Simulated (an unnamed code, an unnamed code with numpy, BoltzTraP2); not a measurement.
# Selenium: |S| of electrons against n = N_ionised, fitted and tested on a withheld row

System: Selenium, 3 Se in the cell, space group P3_121. Cell as run: a = 4.522, b = 4.522, c = 5.045 Å, angles 90.0, 90.0, 120.0°, 3 atoms. From the study “Selenium: polar coupling, polarons and model mobilities”.

Method: DFT PBE, scalar-relativistic, plane waves, PAW (unnamed code). Settings shared by all rows: cutoff 420 eV. The relaxation-time mobilities include in-scattering, computed again from the inputs after a first pass without it. The continuum model cannot tell whether a carrier traps itself on a few atoms, as holes do in many halides and oxides. Two models stand side by side: the polaron model dresses the carrier and counts polar modes alone, while the relaxation-time model keeps the bare mass and adds acoustic and impurity scattering, so their mobilities need not agree. Hellwarth's formula also reads low where kT is well under the phonon energy, by about 3kT/2ħω. These are closed-form models on parabolic, isotropic bands, good for trends.

Parabolic valleys; elastic rates added, polar scattering with in-scattering (Rode's ladder).

Computed values, one withheld:

| n = N_ionised (cm⁻³) | \|S\| of electrons (μV/K) |
| --- | --- |
| 1.000e15 | 963 |
| 1.000e16 | ? |
| 1.000e17 | 581 |
| 1.000e18 | 401 |
| 1.000e19 | 215 |
| 1.000e20 | 70 |

What |S| of electrons should the row at n = N_ionised = 1.000e16 cm⁻³ hold? Fit a suitable law to the other rows.

**Law.** For a non-degenerate semiconductor the Seebeck coefficient moves by (k/e) ln 10 = 198 μV/K for each decade of carriers, a straight line in log10 n. Only rows with |S| over 200 μV/K (a picked bound, near the onset of degeneracy) and past any maximum of |S| are used. In symbols, S = c0 + c1 log10 n, with |S| of electrons in μV/K.

**Fit.** Least squares on 4 rows: the means are 17.25 for log10 n and 540 for the value; the sums about the means are Sxx = 8.75 and Sxy = -1635. So c1 = Sxy/Sxx = -186.86 and c0 = 540 − c1 × 17.25 = 3763.29.

| n = N_ionised (cm⁻³) | log10 n | computed | fit | computed − fit |
| --- | --- | --- | --- | --- |
| 1.000e15 | 15 | 963 | 960.4 | 2.6 |
| 1.000e17 | 17 | 581 | 586.7 | -5.7 |
| 1.000e18 | 18 | 401 | 399.8 | 1.2 |
| 1.000e19 | 19 | 215 | 212.9 | 2.1 |

The slope is -187 μV/K a decade, 94 % of the non-degenerate 198.

**Prediction.** At n = N_ionised = 1.000e16 cm⁻³, log10 n = 16, so the law predicts 773.5 μV/K. The computed value is 768 μV/K, 5.5 below the prediction (0.7 % of it). The row lies between fitted rows, so this is an interpolation. The miss is 1.7 times the rms residual of the fit, 3.3.

Wall times in the study that this comes from, which may hold more runs than are used here (Se, 3 atoms), all on 2 threads of AMD EPYC 9R45 (Zen 5), shared host:

| program | run | level | k-mesh | cutoff | dense mesh | runs | wall time |
| --- | --- | --- | --- | --- | --- | --- | --- |
| unnamed code | SCF | PBE | 6×6×4 | 420 eV | – | 1 | 0.88 s |
| unnamed code | cell relaxation | PBE | 9×9×6 | 420 eV | – | 4 | 4.3 to 17 s each |
| unnamed code | SCF, dense-mesh levels and bands, from a saved state | PBE | 9×9×6 | 420 eV | 18×18×12 | 1 | 13 s |
| unnamed code | SCF and states at listed k-points, from a saved state | PBE | 9×9×6 | 420 eV | – | 3 | 2.3 to 7.2 s each |
| BoltzTraP2 | BoltzTraP2 interpolation and integration | PBE | – | – | 18×18×12 | 1 | 3 s |
| unnamed code | relaxation of atoms and states at listed k-points | PBE | 6×6×4 | 420 eV | – | 6 | 2.6 to 6.6 s each |
| unnamed code | DFPT phonons | PBE | 9×9×6 | 420 eV | – | 1 | 2 min |
| unnamed code | SCF | PBE, spin-orbit | 9×9×6 | 420 eV | – | 2 | 13 to 20 s each |
| unnamed code | SCF, dense-mesh levels and bands, from a saved state | PBE, spin-orbit | 9×9×6 | 420 eV | 18×18×10 | 1 | 79 s |
| unnamed code | SCF and states at listed k-points, from a saved state | PBE, spin-orbit | 9×9×6 | 420 eV | – | 3 | 14 to 51 s each |
| BoltzTraP2 | BoltzTraP2 interpolation and integration | PBE, spin-orbit | – | – | 18×18×10 | 1 | 2.8 s |

[Hosts, paths, dates, database ids (printed as entryN), source tags and the programs' standing remarks are cut or masked in the printed files.]
